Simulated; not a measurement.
Wanted: a high index at 1550 nm with the onset over 1.2 eV, as computed with an electronic-structure code, PBE, independent particles, without spin-orbit coupling.

Task: Which candidate fits best?
A. Ba2HN (R-3m)
B. TePb (Fm-3m)
C. Li2O (Fm-3m)
D. RbBr (Fm-3m)
E. InP (F-43m)

Result: A. Ba2HN: onset 1.39 eV, n(1550 nm) = 2.77, ε∞ 7.24/7.25; Li2O: onset 5.31 eV, n(1550 nm) = 1.73, ε∞ 2.99; RbBr: onset 4.36 eV, n(1550 nm) = 1.68, ε∞ 2.82; TePb: onset 0.96 eV, n(1550 nm) = 5.98, ε∞ 29.31; InP: onset 0.83 eV, n(1550 nm) = 3.56, ε∞ 11.40. Onset means α over 10⁴ cm⁻¹ along the first axis, or the direct gap if that lies higher, at a semilocal gap, which is as a rule too small; an indirect gap lets a real crystal absorb weakly lower down.

Measured cost of this study's runs, whether or not they are used above (PBE, cutoff 420 eV), on shared hosts:

| run | formula | atoms | k-mesh | dense mesh | hardware | wall time |
| --- | --- | --- | --- | --- | --- | --- |
| SCF and bands | Li2O | 3 | 8×8×8 | – | 4 threads of Intel Xeon Platinum 8559C (Emerald Rapids) | 0.35 s |
| SCF and optical response | Li2O | 3 | 8×8×8 | 12×12×12 | 4 threads of Intel Xeon Platinum 8559C (Emerald Rapids) | 1.7 s |
| SCF and bands | RbBr | 2 | 6×6×6 | – | 2 threads of Arm Neoverse V2 | 1.7 s |
| SCF and optical response | RbBr | 2 | 6×6×6 | 8×8×8 | 2 threads of Arm Neoverse V2 | 14 s |
| SCF and bands | Ba2HN | 4 | 7×7×7 | – | 4 threads of Arm Neoverse V2 | 2.7 s |
| SCF and optical response | Ba2HN | 4 | 7×7×7 | 10×10×10 | 4 threads of Arm Neoverse V2 | 50 s |
| SCF and bands | TePb | 2 | 6×6×6 | – | 4 threads of Arm Neoverse V2 | 1 s |
| SCF and optical response | TePb | 2 | 6×6×6 | 8×8×8 | 4 threads of Arm Neoverse V2 | 24 s |
| SCF and bands | InP | 2 | 7×7×7 | – | 4 threads of Intel Xeon Platinum 8259CL at 2.50GHz (Skylake/Cascade Lake) | 1.2 s |
| SCF and optical response | InP | 2 | 7×7×7 | 10×10×10 | 4 threads of Intel Xeon Platinum 8259CL at 2.50GHz (Skylake/Cascade Lake) | 7.3 s |
